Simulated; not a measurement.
# Bands by layer and vacuum level of bilayer H-MoTe2, part 4 of 4

Aim: the bands that angle-resolved photoemission would see on bilayer H-MoTe2, and the vacuum level.

What experiments report for this system:
- Band energy, valence band top at K minus valence band top at Gamma, bilayer: 0 eV (ARPES (45 eV synchrotron); exfoliated bilayer, measured at 30-40 K; K and Gamma tops degenerate only within experimental resolution; printed as 0 without uncertainty). “Direct Measurement of the Electronic Structure and band gap nature of atomic-layer-thick 2H-MoTe2”, 2020, arxiv:2001.05894.
- Band energy, P1 minus P2 PL peak separation (P1 tentatively interlayer exciton from upper conduction band CB2 at K; compared with splitting of two lowest conduction bands at K): 33.9 meV (photoluminescence, multi-Voigt fit; exfoliated bilayer on PDMS, no applied strain; 300 K; Tentative interlayer exciton assignment; separation of overlapping fitted exciton peaks, not a direct conduction-band splitting; P1 seen only at room temperature). “Strain Induced Indirect-to-Direct Bandgap Transition, Photoluminescence Enhancement, and Linewidth Reduction in Bilayer MoTe2”, 2022, arxiv:2209.11835.
- Spin–orbit splitting, valence band splitting at K, bilayer (SOC plus interlayer coupling): 225 meV (ARPES (45 eV synchrotron), Gaussian fit of EDC; exfoliated bilayer, measured at 30-40 K; splitting combines spin-orbit and interlayer coupling; measured at a different photon energy from the monolayer). “Direct Measurement of the Electronic Structure and band gap nature of atomic-layer-thick 2H-MoTe2”, 2020, arxiv:2001.05894.

DFT, PBEsol, plane-wave PAW, default files, scalar-relativistic (the session's first sound run).

So far, gap on the k-mesh (eV): step 2 (the crystal that the slab is cut from) 0.737.

## Step 5: With spin–orbit coupling

This step: DFT, PBEsol, plane-wave PAW, default files, with spin-orbit coupling.

Spin–orbit coupling splits and shifts levels of heavy atoms, so the bands are solved again with spinors.

input.yaml

```yaml
crystal:
  lattice:
    - [3.5182000002, 0.0, 0.0]
    - [-1.7591000001, 3.0468505758, 0.0]
    - [0.0, 0.0, 25.5919888]
  atoms:
    - { symbol: Te, position: [0.3333333333, 0.6666666667, 0.6989896518] }
    - { symbol: Mo, position: [0.6666666667, 0.3333333333, 0.6292650047] }
    - { symbol: Te, position: [0.3333333333, 0.6666666667, 0.5593541899] }
    - { symbol: Te, position: [0.6666666667, 0.3333333333, 0.4406458101] }
    - { symbol: Mo, position: [0.3333333333, 0.6666666667, 0.3707349953] }
    - { symbol: Te, position: [0.6666666667, 0.3333333333, 0.3010103482] }
kpoints:
  mp_grid: { grid: [12, 12, 1] }
  band_path:
    path:
      - [0.3333333333333, 0.3333333333333, 0.0]
      - [0.0, 0.0, 0.0]
      - [0.5, 0.0, 0.0]
      - [0.3333333333333, 0.3333333333333, 0.0]
    npoints: 20
scf:
  occupations: { method: fermi_dirac, width: 0.02 }
  n_extra_bands: 18
hamiltonian:
  xc: pbesol
  pseudopotentials: { kind: paw_fr }
output:
  forces: true
  write_potential: true
  volumetric_format: []
  fatbands: true
magnetization:
  noncollinear: true
  spin_orbit: true
```

On the command line:

```console
dft run input.yaml --threads 4 --pin off --max-ram 10240MiB --backend cpu --events-out ev --progress --plain --runs-dir out
```

Numbers of over 12 decimals in the logs are rounded to 6 here.

The log of the run:

```text
[...]
non-collinear run that drives no moment, with spin-orbit: no starting moment large enough to seed its density (crystal.atoms[].spin), no starting occupations that ask for one, no magnetisation constraint and no magnetic field, so the semilocal B_xc is pinned to zero
Crystal: 6 atoms, lattice volume = 274.332 Å³
Basis set: ecut = 420 eV, 5347 PW (Γ), exchange–correlation on 48×48×360 points (8 copies of the dense FFT grid, shifted against one another)
Bands: 110, of which v1, the nominal top of the filled ones, is band 92 counted from 1 (91 counted from 0)
Symmetry: 12 space group operations + 12 with time reversal
[...]
k-points: 19 of 144
Projection manifold: j_resolved (fully-relativistic pseudo-atomic orbitals)
[...]
SCF iter   1: F=—  HF=-37416.938054 eV  |F-HF|=—  |Δ(HF+E_count)|=         —  Δρ=3.76e-2  dr2=5.15e0  dr2_m=0.00e0 (ungated)  ethr=3.10e-3  |M|=0.00e0 ∫|m|=0.00e0 μB  |m|>n=0.0e0 m-floor=0.0e0 τ_xc=0.0e0  β_m=0.30  ⟨swp⟩=9.8  Hψ=5472  notcnv=0  defer=18
[...]
spin=Noncollinear: Resta preconditioning applied to the charge; magnetization (m_x, m_y, m_z) channels mix plain (no charge-response kernel on spin).
SCF iter   2: F=—  HF=-37415.956559 eV  |F-HF|=—  |Δ(HF+E_count)|=   9.81e-1  Δρ=1.81e-2  dr2=1.66e0  dr2_m=0.00e0 (ungated)  ethr=3.10e-3  |M|=0.00e0 ∫|m|=0.00e0 μB  |m|>n=0.0e0 m-floor=0.0e0 τ_xc=0.0e0  β_m=0.38  ⟨swp⟩=2.2  Hψ=1517  notcnv=0  defer=194
[...]
SCF iter  10: F=-37415.485103 eV  HF=-37415.485103 eV  |F-HF|=1.46e-8  |Δ(HF+E_count)|=   6.76e-8  Δρ=2.85e-6  dr2=4.07e-8  dr2_m=0.00e0 (ungated)  ethr=1.09e-10  |M|=0.00e0 ∫|m|=0.00e0 μB  |m|>n=0.0e0 m-floor=0.0e0 τ_xc=0.0e0  ⟨swp⟩=21.2  Hψ=9109  notcnv=0
SCF 1 converged in 10 iterations: F = -37415.485103 eV  dr2 = 4.07e-8
[...]
SCF converged after 10 iterations
Magnetization: |M| = 0.0000 μB,  M = (+0.0000, +0.0000, +0.0000) μB
Absolute magnetization: 0.0000 μB (∫|m|)
  site 0: m = (+0.0000, +0.0000, +0.0000) μB, |m| = 0.0000 μB  (R = 1.12 Å)
  site 1: m = (+0.0000, +0.0000, +0.0000) μB, |m| = 0.0000 μB  (R = 1.12 Å)
  site 2: m = (+0.0000, +0.0000, +0.0000) μB, |m| = 0.0000 μB  (R = 1.12 Å)
  site 3: m = (+0.0000, +0.0000, +0.0000) μB, |m| = 0.0000 μB  (R = 1.12 Å)
  site 4: m = (+0.0000, +0.0000, +0.0000) μB, |m| = 0.0000 μB  (R = 1.12 Å)
  site 5: m = (+0.0000, +0.0000, +0.0000) μB, |m| = 0.0000 μB  (R = 1.12 Å)
Free energy (F): -37415.485103 eV
[...]
Internal energy: -37415.485103 eV  (E = F + TS)
E sigma→0 (E₀):  -37415.485103 eV
Entropy (-TS):   -0.000000 eV (-0.000 meV/atom)
Fermi energy:    5.153651 eV
[...]
--- Forces (eV/Å), atoms counted from 1 ---
  atom   1  Te     0.00000000     0.00000000     0.11495797
  atom   2  Mo    -0.00000000    -0.00000000     0.06571672
  atom   3  Te     0.00000000     0.00000000     0.05007475
  atom   4  Te     0.00000000    -0.00000000    -0.05007475
  atom   5  Mo     0.00000000     0.00000000    -0.06571672
  atom   6  Te    -0.00000000    -0.00000000    -0.11495797
  max |Σ_I F_I| component: 1.16e-18 eV/Å
--- Band table (eV; the first three rows and the last of 19) ---
  k-point 0: bands = [... 88 lower, 3.8436, 3.8436, 4.8839, 4.8839, 7.1005, 7.1005, 7.2576, 7.2576, ... 14 higher]
  k-point 1: bands = [... 88 lower, 3.8856, 3.8856, 4.7765, 4.7765, 6.9404, 6.9404, 7.0549, 7.0549, ... 14 higher]
  k-point 2: bands = [... 88 lower, 3.8544, 3.8544, 4.3070, 4.3070, 6.4232, 6.4232, 6.5252, 6.5252, ... 14 higher]
  k-point 18: bands = [... 88 lower, 4.2116, 4.2116, 4.5049, 4.5049, 5.4964, 5.4964, 5.5304, 5.5304, ... 14 higher]
```

Elapsed: 3.1 min, on 4 threads of Intel Xeon at 2.70GHz, shared host; peak memory 2.8 GiB.

This step gave:

* free energy: -37415.4851 eV
* Fermi energy: 5.154 eV
* gap on the k-mesh: 0.5911 eV
* gap on the path: 0.541 eV
* least direct gap on the path: 0.9915 eV
* valence top on path: 0 eV
* ionisation potential, upper face: 4.465 eV
* upper vacuum level less the lowest empty level (Kohn–Sham affinity): 3.924 eV
* ionisation potential, lower face: 4.465 eV

The electronic bands at the labelled points (eV, zero at the valence-band maximum; v1 is the highest filled band, c1 the lowest empty one):

```
  point     v4     v3     v2     v1    c1    c2    c3    c4
      K  -0.67  -0.67  -0.38  -0.38  0.61  0.61  0.65  0.65
halfway  -1.08  -1.08  -0.95  -0.95  0.63  0.63  1.09  1.09
      Γ  -1.04  -1.04   0.00   0.00  2.22  2.22  2.37  2.37
halfway  -1.27  -1.27  -1.14  -1.14  1.02  1.02  1.30  1.30
      M  -0.90  -0.90  -0.66  -0.66  0.93  0.93  0.99  0.99
halfway  -0.85  -0.85  -0.58  -0.58  0.90  0.90  0.98  0.98
      K  -0.67  -0.67  -0.38  -0.38  0.61  0.61  0.65  0.65
```

The two runs compared:

```
                                                                quantity  this run  base run  difference
                                   ionisation potential, upper face (eV)    4.4648    4.4711    -0.00630
upper vacuum level less the lowest empty level (Kohn–Sham affinity) (eV)    3.9238    3.9471     -0.0233
                                                    gap on the path (eV)     0.541     0.524      0.0170
                                                  gap on the k-mesh (eV)   0.59109   0.57555      0.0155
```

On this path the gap is indirect, 0.54 eV, with the valence top at Γ and the conduction bottom between K and Γ. The least direct gap is 0.99 eV.

## Step 6: Results

| Property | Result |
| --- | --- |
| ionisation potential | 4.47 eV |
| electron affinity (Kohn–Sham) | 3.95 eV |

In words: The valence top of bilayer H-MoTe2 lies 4.47 eV below the vacuum and the lowest empty level 3.95 eV without spin–orbit coupling (4.46 and 3.92 eV with it). The gap on the path is indirect, from Γ to a point between K and Γ; with spin–orbit coupling it is indirect, from Γ to a point between K and Γ, 0.54 eV. At 21.2 eV the valence spectrum has its highest listed peaks within 10.8 eV at 1.1 eV (Mo 4d), 1.8 eV (Mo 4d) and 5.0 eV (Te 5p). At 1486.7 eV the valence spectrum has its highest listed peaks within 13 eV at 1.2 eV (Mo 4d), 1.9 eV (mixed, Te 5p leading), 3.0 eV (Te 5p), 5.1 eV (Te 5p) and 11.2 eV (Te 5s). The shell named is the one with most of the intensity, cross sections included, not always the one with most states there. In the main run, from 1486.7 eV towards hard X-rays the Te 5s share grows by 18 points, as its cross section falls more slowly with photon energy than those of the shells it gains on. With spin-orbit coupling on, the ionisation potential stays within 0.02 eV. Against experiment, the valence top at K less that at Γ, with spin–orbit coupling, is -0.38 eV here and 0.00 eV measured (“Direct Measurement of the Electronic Structure and band gap nature of atomic-layer-thick 2H-MoTe2”, 2020, arxiv:2001.05894), 0.38 eV lower in the calculation. The in-plane lattice is the parent's, not this functional's own, and band edges are sensitive to such strain. Where the k-mesh misses a band edge that the path finds, ionisation potential and affinity are moved to the path's edges (steps: bands and soc). The affinity uses the Kohn–Sham gap, which is too small, so the true affinity is lower and the true ionisation potential usually higher.

[Logs are printed without paths, hosts, clocks, repeated set-up lines and the standing remarks that a program may print on its own settings, such as how far it seeks lower states.]

[Hosts, paths, dates, database ids (printed as entryN), source tags and the programs' standing remarks are cut or masked in the printed files.]

[Maps of the electrostatic potential energy from the program leave out the sawtooth potential of an applied field or a dipole correction, so their vacuum need not be flat; work functions include it.]
